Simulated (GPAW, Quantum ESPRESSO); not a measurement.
The B K edge of atom 1 in Be2B (Fm-3m), with 8 Be at 2.02 Å (cubic, site symmetry m-3m), was computed in 2 ways: excited-electron core hole (neutral cell) and no core hole. Program and functional: Quantum ESPRESSO XSpectra, LDA, Lorentzian half width 0.3 eV up to 4 eV, rising linearly to 2.5 eV at 25 eV; cells of 3 and 18 atoms (the run without a hole in the smaller).

Each run is counted from its own lowest empty level or Fermi level and scaled to a mean of 1 over its first 20 eV.

```csv
E (eV),run 1,run 2
-2.0,0.04,0.04
-1.0,0.08,0.09
0.0,0.55,0.69
1.0,0.56,0.85
2.0,0.34,0.48
3.0,0.12,0.13
4.0,0.20,0.12
5.0,0.74,0.36
6.0,1.14,0.60
7.0,1.07,0.70
8.0,1.34,0.72
9.0,1.62,0.92
10.0,1.79,1.10
11.0,1.71,1.28
12.0,1.69,1.44
13.0,1.56,1.63
14.0,1.35,1.83
15.0,1.12,1.85
16.0,0.90,1.62
17.0,0.77,1.33
18.0,0.67,1.10
19.0,0.63,0.98
20.0,0.57,0.89
21.0,0.52,0.78
22.0,0.53,0.72
23.0,0.56,0.73
24.0,0.58,0.76
25.0,0.58,0.77
26.0,0.55,0.75
27.0,0.52,0.71
28.0,0.49,0.65
29.0,0.48,0.62
30.0,0.50,0.60
31.0,0.53,0.62
32.0,0.56,0.66
```

**Question.** Which run is which?

Run 1: excited-electron core hole (neutral cell) (area from −2 to 6 eV 3.2, main maxima 0.3 eV (0.75), 6.2 eV (1.15) and 10.0 eV (1.79)). Run 2: no core hole (area from −2 to 6 eV 3.0, main maxima 0.7 eV (0.99), 6.7 eV (0.74) and 14.6 eV (1.86)). With each curve scaled to its own mean, the area from −2 to 6 eV with the hole is 3.2 against 3.0, and the centre of weight from −1 to 20 eV moves by -1.2 eV; the shape changes all the same, by 40 % r.m.s.

Wall times in the study that this comes from, which may hold more runs than are used here (LDA, Be2B, cutoff 57 Ry), on shared hosts:

| program | run | atoms | k-mesh | core hole | hardware | wall time |
| --- | --- | --- | --- | --- | --- | --- |
| Quantum ESPRESSO's pw.x | SCF | 3 | 10×10×10 | – | 4 MPI ranks of Arm Neoverse V2 | 2.8 s |
| Quantum ESPRESSO's xspectra.x | a stored spectrum broadened anew | 3 | 11×11×11 | – | 1 thread of Arm Neoverse V2 | 9.4 s |
| Quantum ESPRESSO's pw.x | SCF | 18 | 5×5×5 | XCH | 4 MPI ranks of Arm Neoverse V2 | 92 s |
| Quantum ESPRESSO's xspectra.x | a stored spectrum broadened anew | 18 | 6×6×6 | XCH | 1 thread of Arm Neoverse V2 | 5.5 s |

Each time is that of one step. Some steps read the files of earlier runs, which need not all be listed here.

[Banner, clock and machine lines of the logs are left out without a mark of their own.]

[Logs are printed without paths, hosts, clocks, repeated set-up lines and the standing remarks that a program may print on its own settings, such as how far it seeks lower states.]

[Hosts, paths, dates, database ids (printed as entryN), source tags and the programs' standing remarks are cut or masked in the printed files.]

[Lists of maxima count a maximum above −3 eV only where it reaches 4 % of the highest in the window and stands out from its surroundings by 2 % of it (1.5 % where it reaches 55 %); shoulders and weaker maxima are passed over, and of the rest the first, up to two pre-edge ones and the few strongest are named.]

[This study's Quantum ESPRESSO runs used version 7.5.]
